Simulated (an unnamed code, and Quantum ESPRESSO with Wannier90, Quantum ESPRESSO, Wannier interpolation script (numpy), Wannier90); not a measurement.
# Do two codes agree on the Hall response of Fe3Ge?

Aim: run one cell of Fe3Ge through two programs and see how far the Hall conductivities agree.

Method: PBEsol, plane waves, spinors with spin–orbit coupling; Wannier interpolation on the unnamed code's states, and Quantum ESPRESSO with Wannier90.

## 1. The starting structure

The structure is cubic, space group Fm-3m (No. 225). Conventional cell: a = 5.751 Å, b = 5.751 Å, c = 5.751 Å, α = 90.00°, β = 90.00°, γ = 90.00°. Fe has 8 Fe at 2.49 Å nearest. Nearest to Fe lie 4 Ge at 2.49 Å and 4 Fe at 2.49 Å. Ge has 8 Fe at 2.49 Å nearest. Farther neighbours are not listed.

The cell is taken from the Materials Project. The cell comes from a database of computed structures and need not be a phase that has been made.

## 2. Self-consistent run, the unnamed code

Without spin–orbit coupling the anomalous Hall conductivity of a collinear magnet vanishes, so the run uses two-component states. It also sets the energy scale for the windows of the Wannier step. With the coupling on, the direction of the moments lowers the symmetry and decides which components may be finite. A path through the zone is solved too, as a test for the model.

Starting order: parallel moments, majority spin along (0.00, 0.00, 1.00).

Contents of input.yaml:

```yaml
crystal:
  lattice:
    - [0.0, 2.8755854299, 2.8755854299]
    - [2.8755854299, 0.0, 2.8755854299]
    - [2.8755854299, 2.8755854299, 0.0]
  atoms:
    - { symbol: Fe, position: [0.5, 0.5, 0.5], spin: 2.8, spin_axis: [0.0, 0.0, 1.0] }
    - { symbol: Fe, position: [0.25, 0.25, 0.25], spin: 2.8, spin_axis: [0.0, 0.0, 1.0] }
    - { symbol: Fe, position: [0.75, 0.75, 0.75], spin: 2.8, spin_axis: [0.0, 0.0, 1.0] }
    - { symbol: Ge, position: [0.0, 0.0, 0.0] }
kpoints:
  mp_grid: { grid: [5, 5, 5] }
  band_path:
    path:
      - [0.0, 0.0, 0.0]
      - [0.5, 0.0, 0.5]
      - [0.625, 0.25, 0.625]
      - [0.375, 0.375, 0.75]
      - [0.0, 0.0, 0.0]
      - [0.5, 0.5, 0.5]
    npoints: 15
scf:
  occupations: { method: fermi_dirac, width: 0.05 }
  n_extra_bands: 36
  max_iter: 120
hamiltonian:
  xc: pbesol
  pseudopotentials: { kind: nc_fr }
magnetization:
  noncollinear: true
  spin_orbit: true
basis:
  ecutwfc: 860.0
output:
  write_bands: true
  eigenvalues: true
checkpoint:
  write: ck
```

Launch:

```sh
$ dft run input.yaml --threads 4 --pin off --max-ram 9216MiB --backend cpu --events-out ev --progress --plain --runs-dir out
```

Numbers of over 12 decimals in the logs are rounded to 6 here.

Log:

```text
Warning: basis.ecutwfc = 860 eV is below the records' recommended 1224.512381 eV, and the density's cutoff is lower with it unless basis.ecutrho_ratio is high enough to keep the records' density cutoff: compare with a run at a higher cutoff
scf.n_extra_bands = 36 over 62 filled bands (N_el = 62.0): the run solves 98 bands
Engine: dft, aarch64-unknown-linux-gnu
Pseudopotentials: kind: nc_fr
[...]
k-point 0: bands = [... 58 lower, 17.7736, 19.3216, 19.3465, 19.3728, 20.0587, 20.0593, 20.0654, 20.0663, ... 32 higher]
  k-point 1: bands = [... 58 lower, 17.7850, 18.7354, 18.9826, 18.9869, 19.9727, 19.9948, 20.0270, 20.0362, ... 32 higher]
  k-point 2: bands = [... 58 lower, 17.5584, 18.1871, 18.2075, 18.4129, 18.4322, 19.7385, 19.7524, 19.9466, ... 32 higher]
  k-point 17: bands = [... 58 lower, 17.8678, 17.9153, 17.9704, 18.1413, 18.2856, 18.2995, 18.8347, 19.2336, ... 32 higher]
[key lines of the parts left out:]
SCF converged after 18 iterations
Magnetization: |M| = 6.1712 μB,  M = (-0.0000, -0.0000, +6.1712) μB
Free energy (F): -12644.535985 eV
Fermi energy:    18.532931 eV
```

Run time: 1.9 min. Hardware: 4 threads of Arm Neoverse N1, shared host; peak memory 1.4 GiB.

Numbers from this step:

```yaml
fermi_energy: 18.53 eV
magnetization: 6.171 μB
```

The run ends ferromagnetic, in the typed pattern.

The cutoff lies under the one recommended for these potentials, to save time; total energies need not be converged at it.

## 3. The Wannier set

Hall sums need up to millions of k-points, far too many to solve directly. Wannier functions carry the Hamiltonian from a coarse mesh to any point. States in the frozen window are kept exactly on the mesh, and the wide outer window gives the s and p orbitals states to project on.

Trial orbitals: Fe 4s, Fe 4p, Fe 3d, Ge 4s and Ge 4p (62 spinor functions). The windows are counted from the Fermi energy of the run before: outer to 47.8 eV above it, frozen to 2.0 eV.

input.yaml, the sections that differ from step 2:

```yaml
kpoints:
  mp_grid: { grid: [5, 5, 5] }
checkpoint:
  read: ck
  post_process_only: true
output:
  wannier:
    kmesh: [4, 4, 4]
    projections:
      - { species: Fe, l: s, shell: 4 }
      - { species: Fe, l: p, shell: 4 }
      - { species: Fe, l: d, shell: 3 }
      - { species: Ge, l: s, shell: 4 }
      - { species: Ge, l: p, shell: 4 }
    seedname: w
    disentanglement: { window: [6.45, 66.29], frozen_window: [6.45, 20.53] }
# crystal, scf, hamiltonian, magnetization, basis: as in step 2
```

Log:

```text
[...]
Fe: the file doesn't list 4p, so it is added from the neutral free atom
[...]
Crystal: 4 atoms, lattice volume = 47.556 Å³
Basis set: ecut = 860 eV, 2733 PW (Γ)
Bands: 98, of which v1, the nominal top of the filled ones, is band 62 counted from 1 (61 counted from 0)
Symmetry: 8 space group operations + 8 with time reversal
[...]
k-points: 18 of 125 (time reversal used)
[...]
--- Band table (eV; the first three rows and the last of 18) ---
  k-point 0: bands = [... 58 lower, 17.7736, 19.3216, 19.3465, 19.3728, 20.0587, 20.0593, 20.0654, 20.0663, ... 32 higher]
  k-point 1: bands = [... 58 lower, 17.7850, 18.7354, 18.9826, 18.9869, 19.9727, 19.9948, 20.0270, 20.0362, ... 32 higher]
  k-point 2: bands = [... 58 lower, 17.5584, 18.1871, 18.2075, 18.4129, 18.4322, 19.7385, 19.7524, 19.9466, ... 32 higher]
  k-point 17: bands = [... 58 lower, 17.8678, 17.9153, 17.9704, 18.1413, 18.2856, 18.2995, 18.8347, 19.2336, ... 32 higher]
[key lines of the parts left out:]
Magnetization: |M| = 6.1712 μB,  M = (-0.0000, -0.0000, +6.1712) μB
Free energy (F): -12644.535985 eV
Fermi energy:    18.532931 eV
```

Run time: 4.8 min. Hardware: 4 threads; peak memory 2.1 GiB.

The run warns that some states missed the solver's threshold; the test on the path below shows whether that reached the model.

The run wrote the overlaps, projections and energies for the next step.

## 4. Interpolation on dense meshes

Now the model is summed over the zone. Several meshes show the convergence; the finer ones use the symmetry of the state to skip equivalent points.

A script picks the subspace from the projections, lowers the spread by a short descent, and takes spin and orbital operators from the orthonormalised projections. Pairs of states closer than 0.02 eV are damped in the spin and orbital sums (the key broadening serves the optics alone). Meshes are rounded to multiples of the Wannier mesh, and the results are averaged over the point group, which imposes its zeros and equalities. The tops of the windows are set anew from the energies on the Wannier mesh. Vectors are given as (σ_yz, σ_zx, σ_xy). The axis is that of the majority spin, which the programs print as a positive magnetization (up less down electrons); the magnetic moment of electrons points against their spin, so papers that count along it give the other sign.

Contents of berry.in:

```
seed = w
model = projections
fermi_energy = 18.53293
temperature = 100
threads = 4
electrons = 28
moments = -0.000 -0.000 2.481  0.000 0.000 1.800  -0.000 -0.000 1.800  0.000 0.000 -0.007
meshes = 16 16 16  32 32 32  48 48 48
reduce_mesh = true
outer_window = 6.45 66.02
frozen_window = 6.45 20.53
subspace_iterations = 15
spread_steps = 150
start = atomic
broadening = 0.05
plane = -0.5 -0.0 -0.5  1 0 0  0 0 1
plane_points = 61
node_window = 0.2
node_mesh = 10
tight_binding_limit = true
bands_file = bands.tsv
path = 0 0 0  0.5 0 0.5  0.625 0.25 0.625  0.375 0.375 0.75  0 0 0  0.5 0.5 0.5
check_window = 1.5
```

Launch:

```sh
$ python berry.py berry.in
```

Log:

```text
Wannier interpolation of Berry-phase quantities

 bands 176, functions 62, k-points 64 (4 4 4), neighbours 8
 states in the outer window: 120 to 141; frozen: 32 to 38
 subspace: Omega_I = 36.3806 A^2 after 15 iterations; least singular value of the projections 1.04e-01; spread descent 28 steps; share on the trial orbitals 0.9851
 total spread 60.6364 A^2
   n      centre (A)                     spread (A^2)
   1    2.8756    2.8756    2.8756     1.3888
   2    2.8756    2.8756    2.8756     1.4327
   3    1.4378    1.4378    1.4378     1.3795
   4    1.4378    1.4378    1.4378     1.4045
   5    4.3134    4.3134    4.3134     1.3795
   6    4.3134    4.3134    4.3134     1.4045
[...]
sums are averaged over 16 operations of the point group (8 with time reversal)
 Fermi level of the model for 28 electrons at 100 K: 18.5472 eV (+14 meV from the typed one)

 bands on the path within 1.5 eV of the Fermi level: miss against the run's own, r.m.s. 14.2 meV, largest 116 meV (2128 levels)
 model ready after 64 s

 anomalous Hall conductivity at the Fermi level (S/cm)
   mesh            T = 0: yz          zx          xy    |  T: yz          zx          xy       seconds   points summed
   16   16   16          0.0         0.0      -657.3  |         0.0         0.0      -493.6      22.9      4096
   32   32   32          0.0         0.0      -918.4  |         0.0         0.0      -690.1      21.6      3776
   48   48   48          0.0         0.0      -476.0  |         0.0         0.0      -487.2      57.7     10432
 mesh 16 16 16: spin Hall z:xy x:yz y:zx       6.2      39.3      97.3; orbital    1579.9    1558.7    1571.3; Nernst   0.000   0.000  -0.194
 mesh 32 32 32: spin Hall z:xy x:yz y:zx       4.5     -12.3      64.5; orbital    1778.2    1784.3    1773.4; Nernst   0.000   0.000  -0.119
 mesh 48 48 48: spin Hall z:xy x:yz y:zx      19.5     -33.5      27.4; orbital    1665.2    1669.9    1654.1; Nernst   0.000   0.000   0.134
 without the off-diagonal position elements, mesh 32 32 32, at T:         0.0         0.0      -686.9
 largest part removed by the averaging on the shifted mesh 16 16 16 (noise of model and mesh): ahc 168, shc 100, ohc 121

 at the Fermi level, T = 100 K: states below 27.999, density of states 3.377 /eV a cell
 anomalous Nernst conductivity yz zx xy (A/(m K)):     0.000     0.000     0.134
 plasma energies xx yy zz (eV):    5.185    5.185    5.209
 spin moment of the model (muB):    0.000    0.000    6.160
 orbital moment about the atoms (muB):   0.0000   0.0000   0.1667
 spin Hall conductivity ((hbar/e) S/cm); rows current, columns field
   x         0.0        0.0        0.0
             0.0        0.0      -33.5
             0.0      -27.4        0.0
   y         0.0        0.0       33.5
             0.0        0.0        0.0
            27.4        0.0        0.0
   z         0.0       19.5        0.0
           -19.5        0.0        0.0
             0.0        0.0        0.0
 orbital (atom-centred) Hall conductivity ((hbar/e) S/cm); rows current, columns field
   x         0.0        0.0        0.0
             0.0        0.0     1669.9
             0.0    -1654.1        0.0
   y         0.0        0.0    -1669.9
             0.0        0.0        0.0
          1654.1        0.0        0.0
   z         0.0     1665.2        0.0
         -1665.2        0.0        0.0
             0.0        0.0        0.0
[...]
curvature map on 61 x 61 points: largest |Omega| x y z (A^2)      750.3     1715.5      689.7

 touching points of neighbouring bands within 0.2 eV: 40 found (62 s; the search isn't exhaustive)
    k (fractional)              lower band  E-EF (eV)  Chern number
   0.0089   0.2196   0.2285       26       0.094 line or unresolved
   0.2196   0.0089   0.2285       26       0.094 line or unresolved
   0.0122  -0.2842  -0.2720       26      -0.130 line or unresolved
  -0.2842   0.0122  -0.2720       26      -0.130 line or unresolved
  -0.3845   0.0086  -0.3759       29      -0.022 line or unresolved
   0.0086  -0.3845  -0.3759       29      -0.022 line or unresolved
  -0.4032  -0.4032   0.0000       29      -0.190 line or unresolved
  -0.4703  -0.1671  -0.1687       28      -0.012 line or unresolved
  -0.1671  -0.4703  -0.1687       28      -0.012 line or unresolved
   0.0016  -0.3016   0.1687       28      -0.012 line or unresolved
  -0.3016   0.0016   0.1687       28      -0.012 line or unresolved
   0.1671  -0.0016  -0.3032       28      -0.012 line or unresolved
  -0.0016   0.1671  -0.3032       28      -0.012 line or unresolved
   0.4104  -0.0878   0.3227       29      -0.182 line or unresolved
  -0.0878   0.4104   0.3227       29      -0.182 line or unresolved
  -0.3551  -0.3551  -0.3573       28      -0.026       -1
   0.2136   0.4272   0.2136       27       0.093 line or unresolved
   0.4272   0.2136   0.2136       27       0.093 line or unresolved
   0.4032   0.4032   0.0000       29      -0.190 line or unresolved
   0.3551   0.3551   0.3573       28      -0.026       +1
   0.3444  -0.3233  -0.3323       29      -0.079 line or unresolved
  -0.3233   0.3444  -0.3323       29      -0.079 line or unresolved
  -0.3479  -0.2993   0.3528       29      -0.066 line or unresolved
   0.3142  -0.1241   0.0000       27      -0.027       -1
  -0.1241   0.3142   0.0000       27      -0.027       -1
   0.3016   0.4703   0.3032       28      -0.012 line or unresolved
   0.4703   0.3016   0.3032       28      -0.012 line or unresolved
  -0.3444   0.3233   0.3323       29      -0.079 line or unresolved
   0.3233  -0.3444   0.3323       29      -0.079 line or unresolved
   0.1241   0.1241   0.4383       27      -0.027       +1
   0.3142   0.3142   0.4383       27      -0.027       -1
   0.0936  -0.2070   0.3006       28       0.112 line or unresolved
  -0.2070   0.0936   0.3006       28       0.112 line or unresolved
   0.1671   0.4703   0.1687       28      -0.012 line or unresolved
   0.4703   0.1671   0.1687       28      -0.012 line or unresolved
  -0.4048   0.1269  -0.2779       29      -0.119 line or unresolved
   0.1269  -0.4048  -0.2779       29      -0.119 line or unresolved
  -0.3409  -0.3119   0.3472       29      -0.075 line or unresolved
  -0.1241  -0.1241  -0.4383       27      -0.027       -1
  -0.4272  -0.2136  -0.2136       27       0.093 line or unresolved

 done after 275 s
```

Elapsed: 4.6 min, on 4 threads; peak memory 1.2 GiB; 11 min of CPU time.

The model follows the run's bands within 1.5 eV of the Fermi energy to 14 meV r.m.s. and 116 meV at worst, inside the 50 and 400 meV that were set as limits.

On the meshes from coarse to fine the Hall conductivity along the spin axis at 100 K reads -494, -690 and -487 S/cm. The last step changes it by about 42 %, so the sum is not converged.

On the meshes from coarse to fine the spin Hall component z:xy at 100 K reads 6, 4 and 20 (hbar/e) S/cm. The value is small, and the last step changes it by about 15.

T = 100 K, mesh [48, 48, 48]. The anomalous Hall conductivity, xy by shift of the Fermi energy, zero at the neutral filling:

shift of the Fermi energy (eV), anomalous Hall conductivity, xy (S/cm) and a bar from the least value:
```
    -1.50       -601 #############
    -1.40       -245 ###############
    -1.30       -336 ###############
    -1.20        -97 ################
    -1.10       -300 ###############
    -1.00        132 ##################
    -0.90       -158 ################
    -0.80       -617 #############
    -0.65      -2460 
    -0.55       -880 ###########
    -0.45       -674 ############
    -0.35      -1601 ######
    -0.25       -874 ###########
    -0.15       -366 ##############
    -0.05       -347 ###############
     0.00       -487 ##############
     0.05       -380 ##############
     0.15       -302 ###############
     0.25       -150 ################
     0.35        -60 #################
     0.45       -125 ################
     0.55        -40 #################
     0.65        -18 #################
     0.80        -92 ################
     0.90       -260 ###############
     1.00        398 ####################
     1.10        361 ###################
     1.20        298 ###################
     1.30        -99 ################
     1.40       1898 ##############################
     1.50       1182 #########################
```

T = 100 K, mesh [48, 48, 48]. Table of spin Hall conductivity, z:xy by shift of the Fermi energy, zero at the neutral filling:

shift of the Fermi energy (eV), spin Hall conductivity, z:xy ((hbar/e) S/cm) and a bar from the least value:
```
    -1.50          4 #############
    -1.35        -86 ##########
    -1.20        -49 ###########
    -1.05       -250 ######
    -0.95        -28 ############
    -0.80       -100 ##########
    -0.65        412 ########################
    -0.50         32 #############
    -0.35       -455 
    -0.20        -52 ###########
    -0.05         26 #############
     0.00         20 #############
     0.05         -9 ############
     0.20         52 ##############
     0.35         79 ###############
     0.50        111 ################
     0.65         74 ###############
     0.80         27 #############
     0.95       -327 ####
     1.05       -162 ########
     1.20        -58 ###########
     1.35        147 #################
     1.50        633 ##############################
```

## 5. SCF on spinors, Quantum ESPRESSO

The second program starts from the same cell and the same pattern of moments (typed as fractions of the valence charge, somewhat larger).

Starting order: parallel moments, majority spin along (0.00, 0.00, 1.00).

Contents of scf.in:

```
&control
  calculation = 'scf', prefix = 'w', outdir = './tmp', pseudo_dir = './pseudo'
/
&system
  ibrav = 0, nat = 4, ntyp = 2
  ecutwfc = 68
  occupations = 'smearing', smearing = 'fd', degauss = 0.003675
  nbnd = 99
  noncolin = .true., lspinorb = .true.
  starting_magnetization(1) = 0.262, angle1(1) = 0.0000, angle2(1) = 0.0000
/
&electrons
  conv_thr = 1e-09, mixing_beta = 0.4, mixing_mode = 'plain', electron_maxstep = 100
/
CELL_PARAMETERS angstrom
 0.00000000 2.87558543 2.87558543
 2.87558543 0.00000000 2.87558543
 2.87558543 2.87558543 0.00000000
ATOMIC_SPECIES
 Fe 1.0 Fe.upf
 Ge 1.0 Ge.upf
ATOMIC_POSITIONS crystal
 Fe 0.50000000 0.50000000 0.50000000
 Fe 0.25000000 0.25000000 0.25000000
 Fe 0.75000000 0.75000000 0.75000000
 Ge 0.00000000 0.00000000 0.00000000
K_POINTS automatic
 5 5 5 0 0 0
```

Launch:

```sh
$ OMP_NUM_THREADS=1 mpirun -n 4 pw.x -nk 4 -in scf.in > scf.out
```

Log:

```text
[excerpt: banner, timings and solver notes left out]
Program PWSCF v.7.5 starts
     bravais-lattice index     =            0
     lattice parameter (alat)  =       7.6849  a.u.
     unit-cell volume          =     320.9264 (a.u.)^3
     number of atoms/cell      =            4
     number of atomic types    =            2
     number of electrons       =        62.00
     number of Kohn-Sham states=           99
[...]
Called by *egterg:
     Called by h_psi:
     General routines
     Parallel routines
=------------------------------------------------------------------------------=
   JOB DONE.
=------------------------------------------------------------------------------=
=------------------------------------------------------------------------------=
   JOB DONE.
=------------------------------------------------------------------------------=
[key lines of the parts left out:]
total magnetization       =    -0.00     0.00     6.19 Bohr mag/cell
!    total energy              =    -929.51972276 Ry
the Fermi energy is    18.5261 ev
convergence has been achieved in  14 iterations
```

Read from the output:

- Fermi energy: 18.53 eV
- magnetization: 0, 0, 6.19 μB
- absolute magnetization: 6.62 μB

The run ends ferromagnetic, in the typed pattern.

(Part 1 of 2 ends here.)

[Logs and program files are shortened in this print: banners, set-up blocks, solver, clock and traceback lines can be left out without a mark of their own.]

[Logs are printed without paths, hosts, clocks, repeated set-up lines and the standing remarks that a program may print on its own settings, such as how far it seeks lower states.]

[Hosts, paths, dates, database ids (printed as entryN), source tags and the programs' standing remarks are cut or masked in the printed files.]

[Where a cell is said to come from a database of computed structures, the database is the Materials Project.]

[Lattice constants of own cells that a recipe calls measured were typed without a cited source.]
